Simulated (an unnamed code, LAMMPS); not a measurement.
**Glassy Na2Si4O9 (90 atoms): cost and accuracy of settings**

One fixed geometry of glassy Na2Si4O9 (90 atoms) is solved on a ladder of settings. A setting counts as converged where the r.m.s. difference of forces stays under 1 % of the r.m.s. force.

Calculated with the unnamed code; Kohn-Sham DFT, PBE, PAW (set soft_2), plane waves.

**Experiments to compare with.** Na-O nearest neighbour distance in sodium silicate glasses from Zotov and Keppler (1998), who studied sodium tetrasilicate glass by neutron diffraction (as quoted in “Computer modeling of natural silicate melts: what can we learn from ab   initio simulations”, 2009, arxiv:0907.2530): nearest Na–O distance 2.425 Å. Si-Na distance estimated from earlier sodium K-edge XAFS experiments (refs. 26, 27), quoted for comparison with the simulated glass (as quoted in “Structural and electronic properties of the sodium tetrasilicate glass   Na2Si4O9 from classical and ab initio molecular-dynamics   simulations”, 2001, arxiv:cond-mat/0109263): nearest Si–Na distance 3.8 Å; nearest Na–Na distance 3.2 Å.

Most raw output is cut from this account.

### Step 1. The structure

The cell holds 90 atoms: 12 Na, 54 O and 24 Si. Its edges and angles: a = 10.817 Å, b = 10.817 Å, c = 10.817 Å, α = 90.0°, β = 90.0°, γ = 90.0°. 90 atoms (12 Na, 54 O, 24 Si) placed at random at 2.38 g/cm³, melted at 4500 K for 20 ps at fixed volume with the Morse and Coulomb pair potential with partial charges (Pedone, Malavasi, Menziani, Cormack and Segre, J. Phys. Chem. B 110, 11780 (2006)). Quenched from 4500 K to 300 K at 10 K/ps and fixed volume, held 5 ps.

Before any run, some limits are plain. The quench rate of 10 K/ps is many orders above laboratory rates, so the cell is likely richer in defects and strain than a real sample. The network of bonds at the start is that of the classical potential that made the cell, and needn't be the one that DFT or experiment would give. The Brillouin zone is sampled at Γ only, in a cell whose shortest periodic width is 11 Å.

### Step 2. How the cell was made

A classical potential supplies the starting structure, since it reaches far longer times than DFT.

This step: classical MD, Morse and Coulomb pair potential with partial charges (Pedone, Malavasi, Menziani, Cormack and Segre, J. Phys. Chem. B 110, 11780 (2006)) (LAMMPS 22 Jul 2025 - Update 4).

The input, in.lmp:

```
# melt-quench of Na12O54Si24
units metal
atom_style charge
boundary p p p
region box block 0 10.8166 0 10.8166 0 10.8166
create_box 3 box
mass 1 22.9898   # Na
mass 2 15.9990   # O
mass 3 28.0850   # Si
create_atoms 1 random 12 53329 NULL overlap 1.5 maxtry 2000
create_atoms 2 random 54 53336 NULL overlap 1.5 maxtry 2000
create_atoms 3 random 24 53343 NULL overlap 1.5 maxtry 2000
pair_style hybrid/overlay pedone 5.5 coul/long 8.0
pair_coeff * * coul/long
pair_coeff 1 2 pedone 0.023363 1.763867 3.006315 5   # Na-O
pair_coeff 2 2 pedone 0.042395 1.379316 3.618701 22   # O-O
pair_coeff 2 3 pedone 0.340554 2.006700 2.100000 1   # Si-O
set type 1 charge 0.6
set type 2 charge -1.2
set type 3 charge 2.4
kspace_style pppm 1.0e-4
neigh_modify delay 0 every 1 check yes
thermo_style custom step time temp pe press density
thermo_modify norm yes
timestep 0.002
thermo 100
min_style cg
minimize 1e-4 1e-4 200 2000
reset_timestep 0
velocity all create 4500 53330 mom yes dist gaussian
fix lim all nve/limit 0.05
fix lan all langevin 4500 4500 0.2 53331 zero yes
thermo 500
run 1000 post no
# [... 7 lines left out ...]
fix md all nvt temp 4500 300 0.2
run 210000 post no
unfix md
thermo 1250
fix md all nvt temp 300 300 0.2
run 2500 post no
unfix md
write_dump all custom glass.dump id type xs ys zs modify sort id
```

Command:

```
$ lmp -in in.lmp -log none -nocite
```

### Step 3. Plane-wave single point

This run is the reference for what follows, at a cutoff of 420 eV.

The input, input.yaml:

```yaml
crystal:
  lattice:
    - [10.8166, 0.0, 0.0]
    - [0.0, 10.8166, 0.0]
    - [0.0, 0.0, 10.8166]
  atoms:
    - { symbol: Na, position: [0.19641, 0.33609, 0.52275] }
    - { symbol: Na, position: [0.70591, 0.3175, 0.09332] }
    - { symbol: Na, position: [0.54318, 0.22382, 0.80977] }
    - { symbol: Na, position: [0.21363, 0.77536, 0.12511] }
    - { symbol: Na, position: [0.81742, 0.54663, 0.60683] }
    - { symbol: Na, position: [0.98258, 0.54284, 0.13784] }
    - { symbol: Na, position: [0.62995, 0.72093, 0.67421] }
    - { symbol: Na, position: [0.03236, 0.52307, 0.38889] }
[... 78 atom lines left out ...]
    - { symbol: Si, position: [0.54149, 0.39368, 0.56962] }
    - { symbol: Si, position: [0.73699, 0.77833, 0.35324] }
    - { symbol: Si, position: [0.49926, 0.07517, 0.05717] }
    - { symbol: Si, position: [0.49931, 0.13193, 0.49174] }
kpoints:
  mp_grid: { grid: [1, 1, 1] }
hamiltonian:
  xc: pbe
scf:
  occupations: { method: fixed }
output:
  forces: true
  stress: true
  populations: true
  dos:
    method: { smearing: { sigma: 0.08 } }
    de: 0.1
    projected: { site_lists: { Na: [Na], O: [O], Si: [Si] } }
  eigenvalues: true
  write_density: true
  write_potential: true
  volumetric_format: npy
```

Command:

```
$ dft run input.yaml --threads 8 --pin off --max-ram 15872MiB --backend cpu --events-out ev --progress --plain --runs-dir out
```

Elapsed: 9.4 s, on 8 threads of Arm Neoverse V2, shared host; peak memory 1.6 GiB.

The program notes that the exchange-correlation potential is rough where the density is thin.

The run gave:

```yaml
free_energy: -63824.8664 eV
free_energy_per_atom: -709.1652 eV/atom
scf_cycles: 9
pressure: 5.017 GPa
r_m_s_force_component: 1.283 eV/Å
longest_force: 5.49 eV/Å
fermi_energy: 3.721 eV
spacing_of_highest_filled_and_lowest_empty_level: 2.874 eV
spilling_of_the_projection: 0.01093
```

The r.m.s. force component of 1.3 eV/Å and the pressure of 5.0 GPa set the scale for the differences below.

### Step 4. Cutoff 200 eV

A lower cutoff means fewer plane waves; the question is what that does to the forces. It goes from 420 to 200 eV.

input.yaml, the sections that differ from step 3:

```yaml
output:
  forces: true
  stress: true
  populations: true
  dos:
    method: { smearing: { sigma: 0.15 } }
    de: 0.1
    projected: { site_lists: { Na: [Na], O: [O], Si: [Si] } }
  eigenvalues: true
basis:
  ecutwfc: "200 eV"
# crystal, kpoints, hamiltonian, scf: as in step 3
```

The job ended after 4.3 s (8 threads; peak memory 0.74 GiB).

The program notes that the cutoff lies under the one recommended for these potentials.

Forces differ from the reference by 299 meV/Å r.m.s., 23 % of their size, far over a tolerance of 1 %; the energy by +4276 meV/atom, the pressure by +1.1 GPa and the gap by -0.43 eV. The setting is coarser than the default on purpose.

### Step 5. Functional HSE06

HSE06 mixes in a quarter of exact exchange at short range, which counters self-interaction, at a higher cost.

This step: Kohn-Sham DFT, HSE06, PAW (set soft_2), plane waves (unnamed code).

input.yaml, the sections that differ from step 4:

```yaml
hamiltonian:
  xc: hse06
output:
  forces: true
  stress: true
  populations: true
  dos:
    method: { smearing: { sigma: 0.08 } }
    de: 0.1
    projected: { site_lists: { Na: [Na], O: [O], Si: [Si] } }
  eigenvalues: true
# crystal, kpoints, scf: as in step 4
# basis: removed
```

It took 2 min on 8 threads; peak memory 3.8 GiB.

The program notes that the exchange threshold is loose for the stress and the SCF threshold is loose for the stress.

Forces differ from the reference by 177 meV/Å r.m.s., 14 % of their size; the pressure by -4.2 GPa and the gap by +1.6 eV. It took 2 min and 16 cycles; the reference's time can't be set against it, since the two runs asked for unlike analyses.

Read from the output:

* free energy: -63833.7315 eV
* free energy per atom: -709.2637 eV/atom
* SCF cycles: 16
* pressure: 0.8067 GPa
* r.m.s. force component: 1.238 eV/Å
* longest force: 4.873 eV/Å
* Fermi energy: 2.562 eV
* gap (highest filled to lowest empty level): 4.456 eV
* spilling of the projection: 0.01106

Length of the force by element and coordination:

```csv
element,coordination,atoms,mean length of the force (eV/Å),spread,least,most
Na,all,12,0.688,0.201,0.450,1.14
Na,3,9,0.712,0.216,0.504,1.14
Na,4,3,0.613,0.117,0.450,0.714
O,all,54,1.81,1.00,0.321,4.87
O,2,29,1.84,0.886,0.377,4.09
O,3,23,1.71,1.13,0.321,4.87
O,4,2,2.55,0.522,2.03,3.07
Si,all,24,2.49,1.06,0.617,4.50
```

Löwdin charges by element and coordination (they lack the spilled electrons, 0.065 e an atom on average):

```csv
element,coordination,atoms,mean charge (e),spread,least,most
Na,all,12,0.830,0.0136,0.806,0.852
Na,3,9,0.829,0.0148,0.806,0.852
Na,4,3,0.834,0.0083,0.822,0.841
O,all,54,-0.876,0.0738,-1.06,-0.805
O,2,29,-0.839,0.0269,-0.967,-0.805
O,3,23,-0.911,0.0838,-1.06,-0.808
O,4,2,-1.03,0.0046,-1.03,-1.02
Si,all,24,1.80,0.0435,1.72,1.87
```

Density of states as counts of states in windows of 1 eV (from the Fermi level), total and the larger projections:

```csv
from (eV),to (eV),total,O p,Si p
-10,-9,11.2,8.0,1.2
-9,-8,25.4,19.3,4.3
-8,-7,22.2,17.3,4.2
-7,-6,10.9,8.8,1.5
-6,-5,42.7,36.9,3.0
-5,-4,53.3,48.1,2.5
-4,-3,49.8,46.4,1.4
-3,-2,40.6,38.4,0.7
-2,-1,22.6,21.1,0.7
-1,0,24.4,23.0,0.7
0,1,0.7,0.7,0.0
1,4,0.0,0.0,0.0
4,5,2.0,0.0,0.1
```

The curve was stored every 0.10 eV, coarse against its broadening of 0.08 eV, so these counts are rough.

With fixed occupations the program's Fermi level is the highest filled level; weight inside the gap is the broadening of levels at its edges.

Between -26 and -10 eV lie 200 more states.

The stored curve holds about 504 of the 528 electrons; the rest, give or take the few that broadening carries across the Fermi level, lie in deeper levels below its range.

The levels nearest the highest filled one (over half full), pooled over k-points and spins:

```csv
level less the highest filled one (eV),occupation
-0.499,2
-0.469,2
-0.404,2
-0.252,2
-0.115,2
0,2
4.46,0
5.69,0
5.95,0
6.14,0
6.23,0
6.53,0
```

### Step 6. Support functions low

With localised support functions most steps grow linearly with size, though the diagonalisation grows faster unless the density matrix is cut; this run measures error and cost at this size.

This step: Kohn-Sham DFT, PBE, PAW (set soft_2), localised support functions (low) (unnamed code).

input.yaml: that of step 5 with these lines changed.

```diff
@@ -10,5 +10,7 @@
 hamiltonian:
-  xc: hse06
+  xc: pbe
 scf:
   occupations: { method: fixed }
+  eigensolver: { kind: { support_functions: { accuracy: low } } }
+  max_iter: 150
 output:
```

Elapsed: 63 s, on 8 threads; peak memory 2.7 GiB.

The program notes that the band table was not solved further than the SCF left it and it switched symmetry off.

Keys that differ from the reference: support_functions.accuracy = "low" and scf.max_iter = 150.

Forces differ from the reference by 0.58 meV/Å r.m.s., 0.046 % of their size, well within a tolerance of 1 %; the energy by -4.4 meV/atom. It took 63 s and 13 cycles; the reference's time can't be set against it, since the two runs asked for unlike analyses.

### Step 7. Support functions medium

With localised support functions most steps grow linearly with size, though the diagonalisation grows faster unless the density matrix is cut; this run measures error and cost at this size. Besides, the program derives a nominal cutoff of 464 eV for this run, against the reference's 420.

This step: Kohn-Sham DFT, PBE, PAW (set soft_2), localised support functions (medium) (unnamed code).

input.yaml, the sections that differ from step 6:

```yaml
scf:
  occupations: { method: fixed }
  eigensolver: { kind: { support_functions: { accuracy: medium } } }
  max_iter: 150
output:
  forces: true
  stress: true
  populations: true
  dos:
    method: { smearing: { sigma: 0.1 } }
    de: 0.1
    projected: { site_lists: { Na: [Na], O: [O], Si: [Si] } }
  eigenvalues: true
# crystal, kpoints, hamiltonian: as in step 6
```

It took 68 s on 8 threads; peak memory 2.8 GiB; 8.7 min of CPU time.

Keys that differ from the reference: support_functions.accuracy = "medium" and scf.max_iter = 150.

Forces differ from the reference by 0.53 meV/Å r.m.s., 0.042 % of their size, well within a tolerance of 1 %; the energy by -4.4 meV/atom. It took 68 s and 14 cycles; the reference's time can't be set against it, since the two runs asked for unlike analyses.

### Step 8. Cutoff 300 eV

The basis is cut, and this run measures the price in accuracy. It goes from 420 to 300 eV.

This step: Kohn-Sham DFT, PBE, PAW (set soft_2), plane waves (unnamed code).

input.yaml: that of step 7 with these lines changed.

```diff
@@ -13,4 +13,2 @@
   occupations: { method: fixed }
-  eigensolver: { kind: { support_functions: { accuracy: medium } } }
-  max_iter: 150
 output:
@@ -24 +22,3 @@
   eigenvalues: true
+basis:
+  ecutwfc: "300 eV"
```

Elapsed: 5.6 s, on 8 threads; peak memory 1.1 GiB; 40 s of CPU time.

Forces differ from the reference by 18 meV/Å r.m.s., 1.4 % of their size, over a tolerance of 1 %; the energy by +278 meV/atom, the pressure by -0.035 GPa and the gap by -0.034 eV. The setting is coarser than the default on purpose.

### Step 9. Functional PBEsol

PBEsol restores the gradient expansion of exchange for slowly varying densities and usually gives shorter bonds in solids than PBE.

This step: Kohn-Sham DFT, PBEsol, PAW (set soft_2), plane waves (unnamed code).

input.yaml: that of step 8 with these lines changed.

```diff
@@ -10,3 +10,3 @@
 hamiltonian:
-  xc: pbe
+  xc: pbesol
 scf:
@@ -22,3 +22 @@
   eigenvalues: true
-basis:
-  ecutwfc: "300 eV"
```

Elapsed: 8.8 s, on 8 threads; peak memory 1.6 GiB; 64 s of CPU time.

Forces differ from the reference by 58 meV/Å r.m.s., 4.5 % of their size; the pressure by -2.4 GPa and the gap by -0.018 eV.

### Step 10. Norm-conserving potentials (1240 eV)

Another set of potentials is tried, to see how much of the result hangs on them. Both sets freeze the same number of core electrons. Besides, the cutoff goes from 420 to 1240 eV.

This step: Kohn-Sham DFT, PBE, norm-conserving pseudopotentials, plane waves (unnamed code).

input.yaml: that of step 9 with these lines changed.

```diff
@@ -10,3 +10,4 @@
 hamiltonian:
-  xc: pbesol
+  xc: pbe
+  pseudopotentials: { kind: nc }
 scf:
@@ -16,3 +17,3 @@
   stress: true
-  populations: true
+  populations: intrinsic
   dos:
```

Run time: 40 s. Hardware: 8 threads; peak memory 5.6 GiB.

Forces differ from the reference by 19 meV/Å r.m.s., 1.5 % of their size; the pressure by +0.076 GPa. It took 40 s and 13 cycles; the reference's time can't be set against it, since the two runs asked for unlike analyses.

### Step 11. Functional r2SCAN (500 eV)

The meta-GGA r2SCAN uses the kinetic energy density as well as the density and its gradient. Besides, the cutoff goes from 420 to 500 eV.

This step: Kohn-Sham DFT, r2SCAN, PAW (set soft_2), plane waves (unnamed code).

input.yaml, the sections that differ from step 10:

```yaml
hamiltonian:
  xc: r2scan
output:
  forces: true
  stress: true
  populations: true
  dos:
    method: { smearing: { sigma: 0.15 } }
    de: 0.1
    projected: { site_lists: { Na: [Na], O: [O], Si: [Si] } }
  eigenvalues: true
# crystal, kpoints, scf: as in step 10
```

It took 19 s on 8 threads; peak memory 3.3 GiB; 2.5 min of CPU time.

Forces differ from the reference by 138 meV/Å r.m.s., 11 % of their size; the pressure by -4.3 GPa and the gap by +0.54 eV. It took 19 s and 9 cycles; the reference's time can't be set against it, since the two runs asked for unlike analyses.

### Step 12. A changed input

The input is spoilt on purpose; the run shows how that looks.

This step: Kohn-Sham DFT, PBE+U, PAW (set soft_2), plane waves (unnamed code).

input.yaml, the sections that differ from step 11:

```yaml
hamiltonian:
  xc: pbe
  hubbard: { sites: [{ species: O, l: p, u_eff: 20.0 }] }
scf:
  occupations: { method: fixed }
  max_iter: 50
output:
  forces: true
# crystal, kpoints: as in step 11
```

It took 7.1 s on 8 threads; peak memory 1.5 GiB.

The run converged on the changed input; its numbers don't describe the system as set up.

The fault in the input: an enormous U (hamiltonian.hubbard.sites = [{"species": "O", "l": "p", "u_eff": 20.0}]). The fix is to take out hamiltonian.hubbard.sites.

How far it lies from the reference, the plane-wave single point:

- r.m.s. difference of force components: 974.6 meV/Å
- longest difference of force vectors: 3253 meV/Å
- force difference over r.m.s. force: 75.99 %

### Step 13. Another setting: basis.xc_grid = 4 and scf.convergence.dr2_threshold = 1e-09

Changed here: basis.xc_grid = 4 and scf.convergence.dr2_threshold = 1e-09.

This step: Kohn-Sham DFT, PBE, PAW (set soft_2), plane waves (unnamed code).

input.yaml, the sections that differ from step 12:

```yaml
hamiltonian:
  xc: pbe
scf:
  occupations: { method: fixed }
  convergence: { dr2_threshold: 1.0e-09 }
output:
  forces: true
  stress: true
  populations: intrinsic
  dos:
    method: { smearing: { sigma: 0.15 } }
    de: 0.1
    projected: { site_lists: { Na: [Na], O: [O], Si: [Si] } }
  eigenvalues: true
basis:
  xc_grid: 4
# crystal, kpoints: as in step 12
```

It took 11 s on 8 threads; peak memory 2.3 GiB; 84 s of CPU time.

Forces differ from the reference by 0.015 meV/Å r.m.s., 0.0011 % of their size, well within a tolerance of 1 %.

### Step 14. Cost against change

Each row is set against the plane-wave reference (Kohn-Sham DFT, PBE, PAW (set soft_2), plane waves; r.m.s. force component 1.28 eV/Å). Energies are set beside the reference only for runs with its functional, potentials and electron count. The program adds a Pulay correction for the finite basis to its stress, so pressure follows the cutoff otherwise than in a code without one. Times are for 8 threads of Arm Neoverse V2, shared host. The reference's time includes grids, which some other runs skip.

```csv
run,"Δ force, r.m.s. (meV/Å)",share of r.m.s. force (%),Δ energy (meV/atom),Δ pressure (GPa),Δ gap (eV),cycles,time,host memory (GiB)
reference,-,-,-,-,-,9,9.4 s,1.6
cutoff 200 eV,299,23.3,4276,1.07,-0.430,11,4.3 s,0.74
functional HSE06,177,13.8,-,-4.21,1.58,16,2 min,3.8
support functions low,0.585,0.0456,-4.43,0.0015,0.0014,13,63 s,2.7
support functions medium,0.532,0.0415,-4.45,0.002,4.0e-4,14,68 s,2.8
cutoff 300 eV,17.8,1.39,278,-0.0346,-0.0342,10,5.6 s,1.1
functional PBEsol,58.1,4.53,-,-2.37,-0.0175,10,8.8 s,1.6
norm-conserving potentials (1240 eV),19.1,1.49,-,0.0764,0.0023,13,40 s,5.6
functional r2SCAN (500 eV),138,10.8,-,-4.28,0.539,9,19 s,3.3
basis.xc_grid = 4 and scf.convergence.dr2_threshold = 1e-09,0.015,0.0011,-0.0061,0,0,12,11 s,2.3
```

(Continued in part 2 of 2.)

[Logs are printed without paths, hosts, clocks, repeated set-up lines and the standing remarks that a program may print on its own settings, such as how far it seeks lower states.]

[Hosts, paths, dates, database ids (printed as entryN), source tags and the programs' standing remarks are cut or masked in the printed files.]
